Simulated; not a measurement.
# Phonons of SrHg (Pm-3m) against volume, part 2 of 2

Wanted: mode Grüneisen parameters of SrHg (Pm-3m).

DFT PBEsol, scalar-relativistic, plane waves, PAW; PAW set soft_1.

So far, highest frequency on the path or at a solved wavevector (cm⁻¹): step 2 (phonons on a q mesh) 120.

## (4) Phonons at the other volume, volume ratio 0.97

The phonons are repeated at this volume on the same k and q meshes.

File input.yaml:

```yaml
crystal:
  lattice:
    - [3.878421883, 0.0, 0.0]
    - [0.0, 3.878421883, 0.0]
    - [0.0, 0.0, 3.878421883]
  atoms:
    - { symbol: Sr, position: [0.5, 0.5, 0.5] }
    - { symbol: Hg, position: [0.0, 0.0, 0.0] }
kpoints:
  mp_grid: { grid: [12, 12, 12] }
hamiltonian:
  xc: pbesol
  pseudopotentials: { kind: paw, paw: { folder: soft_1 }, xc_functional: pbe }
scf:
  occupations: { method: methfessel_paxton, width: 0.2 }
output:
  eigenvalues: true
phonons:
  method: dfpt
  qmesh: [4, 4, 4]
  temperatures: { t_max: 1000, t_step: 50 }
  qpath:
    path:
      - [[0.0, 0.0, 0.0], [0.0, 0.5, 0.0], [0.5, 0.5, 0.0], [0.0, 0.0, 0.0], [0.5, 0.5, 0.5], [0.0, 0.5, 0.0]]
      - [[0.5, 0.5, 0.5], [0.5, 0.5, 0.0]]
    npoints: 10
```

On the command line:

```
> dft run input.yaml --threads 4 --pin off --max-ram 10240MiB --backend cpu --events-out ev --progress --plain --runs-dir out
```

Numbers of over 12 decimals in the logs are rounded to 6 here.

The log of the run:

```text
[...]
Crystal: 2 atoms, lattice volume = 58.340 Å³
Basis set: ecut = 420 eV, 1189 PW (Γ), exchange–correlation on 54×54×54 points (8 copies of the dense FFT grid, shifted against one another)
Bands: 19, of which v1, the nominal top of the filled ones, is band 15 counted from 1 (14 counted from 0)
Symmetry: 48 space group operations
k-points: 84 of 1728
[...]
SCF iter   1: F=—  HF=-17166.066609 eV  |F-HF|=—  |Δ(HF+E_count)|=         —  Δρ=9.34e-2  dr2=9.50e0  ethr=3.10e-3  ⟨swp⟩=7.2  Hψ=9352  notcnv=0
[...]
SCF iter  11: F=-17163.351646 eV  HF=-17163.351646 eV  |F-HF|=7.28e-12  |Δ(HF+E_count)|=  1.09e-11  S|Δr|=    0.00e0  Δρ=4.81e-8  dr2=1.21e-12  ethr=1.00e-12  ⟨swp⟩=8.6  Hψ=9178  notcnv=0
SCF 1 converged in 11 iterations: F = -17163.351646 eV  dr2 = 1.21e-12
[...]
SCF iter   7: F=-17163.351646 eV  HF=-17163.351646 eV  |F-HF|=7.28e-12  |Δ(HF+E_count)|=    0.00e0  S|Δr|=    0.00e0  Δρ=1.61e-7  dr2=7.69e-12  ethr=1.00e-12  ⟨swp⟩=2.0  Hψ=2415  notcnv=0
SCF 2 converged in 7 iterations: F = -17163.351646 eV  dr2 = 7.69e-12
[...]
NSCF: frozen V_eff on 84 k-points
[...]
SCF converged after 11 iterations
[...]
Free energy (F): -17163.351646 eV
[...]
Internal energy: -17163.347749 eV  (E = F + TS)
E sigma→0 (E₀):  -17163.350671 eV
Entropy (-TS):   -0.003897 eV (-1.948 meV/atom)
Fermi energy:    11.175270 eV
[...]
--- Band table (eV; the first three rows and the last of 84) ---
  k-point 0: bands = [... 11 lower, 4.1100, 4.1100, 4.1273, 12.7969, 12.7969, 15.4946, 15.4946, 15.4946]
  k-point 1: bands = [... 11 lower, 4.1054, 4.1122, 4.2182, 12.6688, 12.7978, 15.1535, 15.1849, 15.1849]
  k-point 2: bands = [... 11 lower, 4.0928, 4.1182, 4.4897, 12.0951, 12.8003, 14.6464, 14.6464, 14.9419]
  k-point 83: bands = [... 11 lower, 4.3877, 4.3877, 8.7876, 10.1494, 10.1494, 10.1494, 16.8223, 16.8223]
[...]
ASR residual: 1.077e-5 → 0.000e0 eV/Å²; symmetrization residual: 2.826e-5 eV/Å²
  ASR residual per site (eV/Å²): 1.08e-5 3.16e-6
  Γ frequencies (cm⁻¹): 0.00 0.00 0.00 96.69 96.69 96.69
--- Phonons (arbitrary-q DFPT): 10 irreducible q on the 4×4×4 mesh ---
[...]
interpolated dispersion: 62 rows × 6 modes
[...]
```

Run time: 7.7 min. Hardware: 4 threads of Arm Neoverse V1, shared host; peak memory 2.4 GiB; 30 min of CPU time.

Numbers from this step:

```
sum-rule residual before enforcement                       : 1.08e-5 eV/Å²
highest frequency on the path or at a solved wavevector    : 124.5 cm⁻¹
mean frequency                                             : 74.6 cm⁻¹
Debye temperature (second moment)                          : 151 K
logarithmic mean frequency                                 : 67 cm⁻¹
highest optical mode at the zone centre (no LO-TO term)    : 96.69 cm⁻¹
lowest optical zone-centre mode                            : 96.69 cm⁻¹
lowest mode on the q mesh (acoustic modes at Γ apart)      : 30.45 cm⁻¹
zero-point energy per atom                                 : 13.87 meV
heat capacity at 300 K                                     : 24.63 J/(mol atoms K)
vibrational entropy at 300 K                               : 53.41 J/(mol atoms K)
edges of the widest gap between branches, on path and mesh : 55.1, 75.2 cm⁻¹
```

Frequencies (cm⁻¹) solved at each irreducible wavevector; negative means imaginary. Frequencies by wavevector, by row:

| q in reciprocal lattice units | star | mode 1 | mode 2 | mode 3 | mode 4 | mode 5 | mode 6 |
| --- | --- | --- | --- | --- | --- | --- | --- |
| 0 0 0 | 1 | 0 | 0 | 0 | 96.7 | 96.7 | 96.7 |
| 0 0 0.25 | 6 | 35.7 | 35.7 | 45.7 | 91.8 | 91.8 | 107.3 |
| 0 0 -0.5 | 3 | 53 | 54.5 | 54.5 | 83.8 | 83.8 | 120.8 |
| 0 0.25 0.25 | 12 | 30.4 | 45.4 | 54.2 | 86.5 | 107.3 | 107.7 |
| 0 0.25 -0.5 | 12 | 38.2 | 46.1 | 54.6 | 79.2 | 108.3 | 122.1 |
| 0 -0.5 -0.5 | 3 | 31.6 | 31.6 | 52.1 | 75.2 | 123.1 | 123.1 |
| 0.25 0.25 0.25 | 8 | 43.7 | 43.7 | 50 | 104.2 | 106.9 | 106.9 |
| 0.25 0.25 -0.5 | 12 | 36.7 | 44.3 | 53.7 | 104.3 | 106.5 | 122.3 |
| 0.25 -0.5 -0.5 | 6 | 40.8 | 40.8 | 50.3 | 100.7 | 123.8 | 123.8 |
| -0.5 -0.5 -0.5 | 1 | 47.8 | 47.8 | 47.8 | 124.5 | 124.5 | 124.5 |

The highest optical mode at the zone centre (no LO-TO term) is 96.7 cm⁻¹, +6.2 cm⁻¹ against the base run.

## (5) Relaxing at another volume, volume ratio 1.03

The volume is scaled by 1.03 and held; symmetry leaves nothing to relax, so this is a single point. The modes can then be followed against volume.

input.yaml, the sections that differ from step 4:

```yaml
crystal:
  lattice:
    - [3.9567949557, 0.0, 0.0]
    - [0.0, 3.9567949557, 0.0]
    - [0.0, 0.0, 3.9567949557]
  atoms:
    - { symbol: Sr, position: [0.5, 0.5, 0.5] }
    - { symbol: Hg, position: [0.0, 0.0, 0.0] }
output:
  forces: true
  stress: true
  eigenvalues: true
# kpoints, hamiltonian, scf: as in step 4
# phonons: removed
```

The log of the run:

```text
[...]
Crystal: 2 atoms, lattice volume = 61.948 Å³
Basis set: ecut = 420 eV, 1213 PW (Γ), exchange–correlation on 54×54×54 points (8 copies of the dense FFT grid, shifted against one another)
Bands: 19, of which v1, the nominal top of the filled ones, is band 15 counted from 1 (14 counted from 0)
Symmetry: 48 space group operations
[...]
k-points: 84 of 1728
[...]
--- Band table (eV; the first three rows and the last of 84) ---
  k-point 0: bands = [... 11 lower, 3.4027, 3.4027, 3.5573, 11.9792, 11.9792, 14.4837, 14.4837, 14.4837]
  k-point 1: bands = [... 11 lower, 3.3983, 3.4046, 3.6411, 11.8400, 11.9833, 14.1290, 14.2081, 14.2081]
  k-point 2: bands = [... 11 lower, 3.3862, 3.4097, 3.8917, 11.2420, 11.9948, 13.7193, 13.7193, 13.9396]
  k-point 83: bands = [... 11 lower, 3.6478, 3.6478, 7.9025, 9.4902, 9.4902, 9.4902, 15.6411, 15.6411]
[key lines of the parts left out:]
SCF converged after 8 iterations
Free energy (F): -17163.352288 eV
Fermi energy:    10.373755 eV
P = ⅓ Tr σ = -0.9056 GPa (-9.056 kbar)
```

Wall time 1.8 s (4 threads); peak memory 0.38 GiB; 6.4 s of CPU time.

This step gave:

```
pressure        : -0.9056 GPa
volume per atom : 30.97 Å³
```

The run ends at a pressure of -0.91 GPa.

## (6) Phonons at the other volume, volume ratio 1.03

The phonons are repeated at this volume on the same k and q meshes.

Changes to input.yaml since step 5:

```diff
@@ -16,4 +16,11 @@
 output:
-  forces: true
-  stress: true
   eigenvalues: true
+phonons:
+  method: dfpt
+  qmesh: [4, 4, 4]
+  temperatures: { t_max: 1000, t_step: 50 }
+  qpath:
+    path:
+      - [[0.0, 0.0, 0.0], [0.0, 0.5, 0.0], [0.5, 0.5, 0.0], [0.0, 0.0, 0.0], [0.5, 0.5, 0.5], [0.0, 0.5, 0.0]]
+      - [[0.5, 0.5, 0.5], [0.5, 0.5, 0.0]]
+    npoints: 10
```

The log of the run:

```text
[...]
Crystal: 2 atoms, lattice volume = 61.948 Å³
Basis set: ecut = 420 eV, 1213 PW (Γ), exchange–correlation on 54×54×54 points (8 copies of the dense FFT grid, shifted against one another)
Bands: 19, of which v1, the nominal top of the filled ones, is band 15 counted from 1 (14 counted from 0)
Symmetry: 48 space group operations
k-points: 84 of 1728
[...]
k-point 83: bands = [... 11 lower, 3.6479, 3.6479, 7.9025, 9.4901, 9.4901, 9.4901, 15.6410, 15.6410]
[...]
ASR residual: 5.780e-5 → 0.000e0 eV/Å²; symmetrization residual: 7.341e-6 eV/Å²
  ASR residual per site (eV/Å²): 5.78e-5 2.47e-5
  Γ frequencies (cm⁻¹): 0.00 0.00 0.00 84.69 84.69 84.69
--- Phonons (arbitrary-q DFPT): 10 irreducible q on the 4×4×4 mesh ---
[...]
interpolated dispersion: 62 rows × 6 modes
[...]
[key lines of the parts left out:]
SCF converged after 11 iterations
Free energy (F): -17163.352288 eV
Fermi energy:    10.373742 eV
```

It took 9 min on 4 threads; peak memory 2.5 GiB.

Numbers from this step:

```yaml
sum_rule_residual_before_enforcement: 5.78e-5 eV/Å²
highest_frequency_on_the_path_or_at_a_solved_wavevector: 114.9 cm⁻¹
mean_frequency: 67.1 cm⁻¹
debye_temperature_second_moment: 136 K
logarithmic_mean_frequency: 60.3 cm⁻¹
highest_optical_mode_at_the_zone_centre_no_lo_to_term: 84.69 cm⁻¹
lowest_optical_zone_centre_mode: 84.69 cm⁻¹
lowest_mode_on_the_q_mesh_acoustic_modes_at_gamma_apart: 29.71 cm⁻¹
zero_point_energy_per_atom: 12.47 meV
heat_capacity_at_300_k: 24.69 J/(mol atoms K)
vibrational_entropy_at_300_k: 55.99 J/(mol atoms K)
edges_of_the_widest_gap_between_branches_on_path_and_mesh: 48.7, 65.3 cm⁻¹
```

The highest optical mode at the zone centre (no LO-TO term) is 84.7 cm⁻¹, -5.8 cm⁻¹ against the base run.

## (7) Grüneisen parameters

The Grüneisen parameter of a mode is minus the logarithmic change of its frequency with volume, −d ln ω / d ln V; weighted by heat capacity it gives the expansion.

Numbers from this step:

```yaml
bulk_modulus: 33 GPa
```

Phonon branches along the path, in cm⁻¹:

| point | branch 1 | branch 2 | branch 3 | branch 4 | branch 5 | branch 6 |
| --- | --- | --- | --- | --- | --- | --- |
| Γ | 0 | 0 | 0 | 90 | 90 | 90 |
| halfway | 34 | 34 | 43 | 86 | 86 | 101 |
| X | 50 | 51 | 51 | 79 | 79 | 115 |
| halfway | 37 | 44 | 51 | 74 | 103 | 116 |
| M | 32 | 32 | 49 | 70 | 118 | 118 |
| halfway | 30 | 43 | 51 | 81 | 102 | 102 |
| Γ | 0 | 0 | 0 | 90 | 90 | 90 |
| halfway | 42 | 42 | 48 | 98 | 101 | 101 |
| R | 45 | 45 | 45 | 120 | 120 | 120 |
| halfway | 36 | 42 | 50 | 98 | 102 | 116 |
| X | 50 | 51 | 51 | 79 | 79 | 115 |
| jump to R | 45 | 45 | 45 | 120 | 120 | 120 |
| halfway | 39 | 39 | 46 | 96 | 118 | 118 |
| M | 32 | 32 | 49 | 70 | 118 | 118 |

The same for volume x 0.97:

| point | branch 1 | branch 2 | branch 3 | branch 4 | branch 5 | branch 6 |
| --- | --- | --- | --- | --- | --- | --- |
| Γ | 0 | 0 | 0 | 97 | 97 | 97 |
| X | 53 | 54 | 54 | 84 | 84 | 121 |
| M | 32 | 32 | 52 | 75 | 123 | 123 |
| Γ | 0 | 0 | 0 | 97 | 97 | 97 |
| R | 48 | 48 | 48 | 124 | 124 | 124 |
| X | 53 | 54 | 54 | 84 | 84 | 121 |
| R | 48 | 48 | 48 | 124 | 124 | 124 |
| M | 32 | 32 | 52 | 75 | 123 | 123 |

The same for volume x 1.03:

| point | branch 1 | branch 2 | branch 3 | branch 4 | branch 5 | branch 6 |
| --- | --- | --- | --- | --- | --- | --- |
| Γ | 0 | 0 | 0 | 85 | 85 | 85 |
| X | 47 | 48 | 48 | 74 | 74 | 110 |
| M | 32 | 32 | 45 | 65 | 112 | 112 |
| Γ | 0 | 0 | 0 | 85 | 85 | 85 |
| R | 42 | 42 | 42 | 115 | 115 | 115 |
| X | 47 | 48 | 48 | 74 | 74 | 110 |
| R | 42 | 42 | 42 | 115 | 115 | 115 |
| M | 32 | 32 | 45 | 65 | 112 | 112 |

The first set of phonon branches as a text plot (rows in cm⁻¹):

```
    122 |                                     ***         *
    117 |      ***********                  **  *****************
    112 |     *      *    *                **     *        *
    106 |    *      *      **            ***       *
    101 |   *                *          ***        **       *
     96 |  *       *          **     ****           **       *
     91 |***      *            ********               *
     86 |   **                **                       *
     80 |     ****           *                          **    *
     75 |         ***     ***                                  *
     70 |            *****                                      *
     65 |
     60 |
     54 |
     49 |     *****************      ****         ********    ***
     44 |   ***   **      *  * *         *********  ** *  ****
     39 |    *     ***   *    *     *  **  **     **  *     **
     34 |   *       *********   *                   **        ***
     29 |  *                 ***     **
     23 | **                   *   *
     18 |                       **  *
     13 |**                     *  *
      8 |*                       *
      3 |                         *
         Γ      X      M          Γ            R        X|R     M
```

Mode Grueneisen parameter -dln(w)/dln(V), modes matched by rank; at Γ the acoustic branches take the value of a neighbouring point of the path. The mode Grüneisen parameters at the labelled points ():

| point | branch 1 | branch 2 | branch 3 | branch 4 | branch 5 | branch 6 |
| --- | --- | --- | --- | --- | --- | --- |
| Γ | 1.85 | 1.85 | 1.65 | 2.21 | 2.21 | 2.21 |
| halfway | 1.98 | 1.98 | 1.85 | 2.17 | 2.17 | 1.96 |
| X | 1.90 | 2.15 | 2.15 | 2.05 | 2.05 | 1.59 |
| halfway | 0.80 | 1.71 | 2.15 | 2.13 | 1.75 | 1.65 |
| M | -0.16 | -0.16 | 2.33 | 2.35 | 1.53 | 1.53 |
| halfway | 0.39 | 2.07 | 2.16 | 2.11 | 1.87 | 1.80 |
| Γ | 0.84 | 1.81 | 1.97 | 2.21 | 2.21 | 2.21 |
| halfway | 1.77 | 1.77 | 1.72 | 1.88 | 1.77 | 1.77 |
| R | 2.27 | 2.27 | 2.27 | 1.34 | 1.34 | 1.34 |
| halfway | 1.03 | 1.91 | 2.40 | 1.87 | 1.56 | 1.60 |
| X | 1.90 | 2.15 | 2.15 | 2.05 | 2.05 | 1.59 |
| jump to R | 2.27 | 2.27 | 2.27 | 1.34 | 1.34 | 1.34 |
| halfway | 1.49 | 1.49 | 2.65 | 1.60 | 1.45 | 1.45 |
| M | -0.16 | -0.16 | 2.33 | 2.35 | 1.53 | 1.53 |

The mode Grüneisen parameters as a text plot (rows in , shown from -0.1 to 2.5 only):

```
   2.45 |                                         ***      *   **
   2.34 |             ***                        *   *
   2.23 |***     *  **   *    ******       ******     *** *     *
   2.12 | ***********     *******   ***          **     **     *
   2.02 |  *** ****          *** ***   * **      * * * *** *
   1.91 | * ***** **       *** **    ****   *       **** *    *
   1.80 |*****   * *       ****  **     ***       *     *   *
   1.69 |*    *   ***     ***           *  *       * **
   1.58 |      ***  *******              **       * *  ***   *
   1.47 |         *                    *   **    ***        *****
   1.36 |           *              *        ********      **
   1.25 |                           ***
   1.14 |          *                                  *
   1.03 |            *                              *
   0.92 |                *                           *
   0.81 |                       ***
   0.70 |                                                     *
   0.59 |                      *
   0.48 |           * *       *
   0.37 |                  ***
   0.27 |            *  * *                                    *
   0.16 |                *
   0.05 |             *                                         *
  -0.06 |               *
         Γ      X      M          Γ            R        X|R     M
```

(dS/dlnV)/C_V. Thermodynamic Grueneisen parameter against temperature:

| temperature (K) | thermodynamic Grueneisen parameter |
| --- | --- |
| 50 | 1.73 |
| 100 | 1.75 |
| 150 | 1.75 |
| 200 | 1.75 |
| 250 | 1.75 |
| 300 | 1.75 |
| 350 | 1.75 |
| 400 | 1.75 |
| 450 | 1.75 |
| 500 | 1.75 |
| 550 | 1.75 |
| 600 | 1.75 |
| 650 | 1.75 |
| 700 | 1.75 |
| 750 | 1.75 |
| 800 | 1.75 |
| 850 | 1.75 |
| 900 | 1.75 |
| 950 | 1.75 |
| 1000 | 1.75 |

Gamma C_V/(B V) at the static volume. Volume expansion against temperature:

| temperature (K) | volume expansion (1e-6/K) |
| --- | --- |
| 50 | 51.0 |
| 100 | 66.0 |
| 150 | 69.7 |
| 200 | 71.1 |
| 250 | 71.7 |
| 300 | 72.1 |
| 350 | 72.3 |
| 400 | 72.4 |
| 450 | 72.5 |
| 500 | 72.6 |
| 550 | 72.7 |
| 600 | 72.7 |
| 650 | 72.7 |
| 700 | 72.8 |
| 750 | 72.8 |
| 800 | 72.8 |
| 850 | 72.8 |
| 900 | 72.8 |
| 950 | 72.8 |
| 1000 | 72.8 |

## (8) Summary of results

| Item | Value |
| --- | --- |
| bulk modulus | 33 GPa |
| thermodynamic Grüneisen parameter at 300 K | 1.747 |
| volume expansion at 300 K, estimated | 72.1 × 10⁻⁶ K⁻¹ |

What this shows: By this estimate the volume grows by 72.1 × 10⁻⁶ per kelvin at 300 K. The highest optical mode at Γ goes from 97 to 85 cm⁻¹ as the cell grows, a Grüneisen parameter of 2.21. Mode parameters on the path run from -0.16 to 2.6, with a median of 1.9. Branches are matched by rank, so values near crossings are rough. The expansion is the Grüneisen estimate at the static volume, with the static bulk modulus. With no gap, or one that is small against the smearing, the frequencies hang on the k mesh and the smearing, most of all near Kohn anomalies. Spin-orbit coupling is left out, which can matter for the heavy elements here. The PAW files were made for PBE and serve the other functionals too.

[Logs are printed without paths, hosts, clocks, repeated set-up lines and the standing remarks that a program may print on its own settings, such as how far it seeks lower states.]

[Hosts, paths, dates, database ids (printed as entryN), source tags and the programs' standing remarks are cut or masked in the printed files.]
